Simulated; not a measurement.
# Lattice dynamics of BiTeBr (P3m1), part 2 of 2

Task: relax BiTeBr (P3m1), then find its harmonic phonons.

DFT PBEsol, scalar-relativistic, plane waves, PAW.

So far: The structure; Bringing the structure to rest. The relaxed cell has a = 4.262, c = 6.570 Å (conventional setting).

## 3. Relaxing to small forces for the phonons

Phonons need a cell at rest on their own settings, so the relaxation is repeated with tight tolerances on forces and stress on the k mesh and occupations of the first response run.

input.yaml

```yaml
crystal:
  lattice:
    - [4.2618149839, 0.0, 0.0]
    - [-2.130907492, 3.6908400423, 0.0]
    - [0.0, 0.0, 6.5696894244]
  atoms:
    - { symbol: Bi, position: [0.0, 0.0, 0.0057034511] }
    - { symbol: Te, position: [0.3333333333, 0.6666666667, 0.2707375001] }
    - { symbol: Br, position: [0.6666666667, 0.3333333333, 0.7235590488] }
kpoints:
  mp_grid: { grid: [9, 9, 4] }
hamiltonian:
  xc: pbesol
scf:
  occupations: { method: fixed }
output:
  forces: true
  stress: true
  eigenvalues: true
relax:
  adjacent_minimum: "off"
  f_tol: 0.001
  max_steps: 60
  cell: { stress_tol: 0.01 }
```

Launch:

```
> dft run input.yaml --threads 4 --pin off --max-ram 14336MiB --backend cpu --events-out ev --progress --plain --runs-dir out
```

Numbers of over 12 decimals in the logs are rounded to 6 here.

The log of the run:

```text
[...]
Crystal: 3 atoms, lattice volume = 103.339 Å³
Basis set: ecut = 420 eV, 1971 PW (Γ), exchange–correlation on 60×60×90 points (8 copies of the dense FFT grid, shifted against one another)
Bands: 23, of which v1, the nominal top of the filled ones, is band 19 counted from 1 (18 counted from 0)
Symmetry: 6 space group operations
[...]
k-points: 43 of 324 (time reversal used)
[...]
--- Relaxed structure (3 steps of the walk, 3 accepted, 1 SCFs on fresh bases) ---
[...]
cell:  # Å, volume = 103.3227 Å³
    - [4.261672, 2.8866685866798433e-11, 0]
    - [-2.130836, 3.690717, 0]
    - [0, 0, 6.569086]
  atoms:
    - { symbol: Bi, position: [0, 0, 0.00572857] }
    - { symbol: Te, position: [0.333333, 0.666667, 0.270753] }
    - { symbol: Br, position: [0.666667, 0.333333, 0.723519] }
[key lines of the parts left out:]
SCF converged after 8 iterations
Free energy (F): -21881.401001 eV
Fermi energy:    6.329636 eV
P = ⅓ Tr σ = -0.0000 GPa (-0.000 kbar)
```

Wall time 9.4 s (4 threads of Intel Xeon Platinum 8488C (Sapphire Rapids), shared host); peak memory 0.53 GiB; 32 s of CPU time.

Little changed from the start: no atom moved by 0.005 Å and no cell edge by 0.1 %.

This step gave:

```yaml
pressure: -1.87e-5 GPa
volume_per_atom: 34.44 Å³
```

The largest force component left is 0.20 meV/Å and the pressure is 0.000 GPa, within the tolerances set. The cell now holds 34.44 Å³/atom.

## 4. Modes at Γ

The zone centre is the only wavevector solved here; it holds the modes that light can see, as far as symmetry allows. No field response is asked.

input.yaml, the sections that differ from step 3:

```yaml
crystal:
  lattice:
    - [4.2616724568, 0.0, 0.0]
    - [-2.1308362284, 3.6907166102, 0.0]
    - [0.0, 0.0, 6.569085791]
  atoms:
    - { symbol: Bi, position: [0.0, 0.0, 0.0057285723] }
    - { symbol: Te, position: [0.3333333333, 0.6666666667, 0.2707526785] }
    - { symbol: Br, position: [0.6666666667, 0.3333333333, 0.7235187493] }
output:
  eigenvalues: true
phonons:
  method: dfpt
# kpoints, hamiltonian, scf: as in step 3
# relax: removed
```

The log of the run:

```text
[...]
Crystal: 3 atoms, lattice volume = 103.323 Å³
Basis set: ecut = 420 eV, 1971 PW (Γ), exchange–correlation on 60×60×90 points (8 copies of the dense FFT grid, shifted against one another)
Bands: 23, of which v1, the nominal top of the filled ones, is band 19 counted from 1 (18 counted from 0)
Symmetry: 6 space group operations
k-points: 95 of 324 (irreducible under 2 space group operations, time reversal used)
[...]
SCF iter   1: F=—  HF=-21881.404317 eV  |F-HF|=—  |Δ(HF+E_count)|=         —  Δρ=1.94e-3  dr2=6.70e-3  ethr=1.77e-3  ⟨swp⟩=5.0  Hψ=8752  notcnv=0  defer=154
[...]
SCF iter  10: F=-21881.401001 eV  HF=-21881.401001 eV  |F-HF|=0.00e0  |Δ(HF+E_count)|=  1.02e-10  Δρ=9.31e-8  dr2=1.17e-11  ethr=1.00e-12  ⟨swp⟩=10.6  Hψ=15098  notcnv=0
SCF 1 converged in 10 iterations: F = -21881.401001 eV  dr2 = 1.17e-11
[...]
DFPT response loops at Γ: preconditioner auto → Resta (q_TF=auto, 2.309 Å⁻¹)  ε∞=7.3 (no band partly filled); β = 1.00, the filter's whole step (`scf.mixing.beta` (0.50) is not read by the response loops at its default; to damp them type it under 1.00, their step now; it binds the ground state too); Broyden in place of MSR1
SCF converged after 10 iterations
Free energy (F): -21881.401001 eV
[...]
Internal energy: -21881.401001 eV  (E = F + TS)
E sigma→0 (E₀):  -21881.401001 eV
Fermi energy:    6.329636 eV
[...]
--- Band table (eV; the first three rows and the last of 95) ---
  k-point 0: bands = [... 15 lower, 4.3651, 5.4419, 5.6701, 5.6701, 7.9277, 8.7137, 8.7137, 12.6482]
  k-point 1: bands = [... 15 lower, 4.3512, 5.7330, 5.7330, 5.9047, 7.7201, 8.5815, 8.5815, 12.5691]
  k-point 2: bands = [... 15 lower, 4.3381, 5.7986, 5.7986, 6.3296, 7.4424, 8.4509, 8.4509, 12.2849]
  k-point 94: bands = [... 15 lower, 3.3438, 4.8479, 4.9652, 5.8839, 8.6810, 9.4608, 9.6907, 12.2203]
--- Phonons (Γ-DFPT): 6 representative perturbations + reference, on 95 of 324 k-points (Σ response iterations 18) ---
  k mesh reduced under 2 symmetry operations, with k and −k counted as one. Each operation leaves every solved perturbation unchanged. A smaller set is not used because it would not reduce the number of displacements times k-points to solve
  ASR residual: 1.026e-4 → 0.000e0 eV/Å²; symmetrization residual: 3.323e-5 eV/Å²
  ASR residual per site (eV/Å²): 9.64e-5 1.03e-4 2.96e-5
  Γ frequencies (cm⁻¹): 0.00 0.00 0.00 74.94 74.94 109.96 114.21 114.21 159.00
  non-analytic LO–TO correction: not included (Born effective charges unavailable; polar crystals: no LO–TO splitting at Γ)
```

Run time: 27 s. Hardware: 4 threads; peak memory 1.2 GiB.

The column dr2 measures how far the density is from self-consistency, as an energy; F and HF (Harris–Foulkes) agree once it is small.

This step gave:

```
sum-rule residual before enforcement                    : 1.03e-4 eV/Å²
point group                                             : 3m
highest optical mode at the zone centre (no LO-TO term) : 159 cm⁻¹
lowest optical zone-centre mode                         : 74.94 cm⁻¹
```

Without the LO-TO term. Patterns of degenerate modes are one choice out of their space. Modes at Γ, with each element's share of the kinetic energy:

```
mode  frequency (cm⁻¹)  symmetry  Bi %  Te %  Br %
   1               0.0  acoustic    50    31    19
   2               0.0  acoustic    50    31    19
   3               0.0  acoustic    50    31    19
   4              74.9         E    29     0    70
   5              74.9         E    29     0    70
   6             110.0        A1     4    18    77
   7             114.2         E    20    69    10
   8             114.2         E    20    69    10
   9             159.0        A1    45    51     3
```

Displacements in mode 4 (74.9 cm⁻¹), the largest set to 1:
```
Bi1  0.14 -0.40  0.00
Te2 -0.01  0.03  0.00
Br3 -0.35  1.00  0.00
```

Displacements in mode 7 (114.2 cm⁻¹), the largest set to 1:
```
Bi1 -0.02 -0.42  0.00
Te2  0.05  1.00  0.00
Br3 -0.02 -0.49  0.00
```

Before it was imposed, the acoustic sum rule was missed by 1.0e-4 eV/Å². Small misses are needed for a sound result but don't prove that mesh and cutoff are converged. The lowest optical mode is real, 74.9 cm⁻¹.

## 5. What came out

* space group after relaxation (within 0.01 Å): P3m1
* volume per atom: 34.4 Å³
* gap on the k-mesh: 1.11 eV
* highest optical mode at the zone centre (no LO-TO term): 159 cm⁻¹
* lowest optical zone-centre mode: 74.9 cm⁻¹
* imaginary modes at Γ (the only wavevector solved): none

In words: The structure is stable against zone-centre distortions, since no mode there is imaginary; other wavevectors were not solved, so zone-boundary instabilities are untested. Without the field, the optical modes at Γ span 75 to 159 cm⁻¹. No dispersion was computed. Spin-orbit coupling is left out, which can matter for the heavy elements here. These are harmonic frequencies at zero temperature: anharmonic shifts, linewidths and thermal expansion are left out.

Computed beside measured:

```
                 quantity  measured      PBEsol, PAW
band gap (least gap) (eV)       0.6  1.11 (+0.51 eV)
```

Measured values from arxiv:1212.1552 (2012).

How well it matches: The band gap is off by +0.51 eV. An optical gap can lie under the band gap by the exciton's binding. Spin-orbit coupling, left out here, can change the gap with such heavy elements. Zero-point and thermal motion shift the measured gap.

[Logs are printed without paths, hosts, clocks, repeated set-up lines and the standing remarks that a program may print on its own settings, such as how far it seeks lower states.]

[Hosts, paths, dates, database ids (printed as entryN), source tags and the programs' standing remarks are cut or masked in the printed files.]
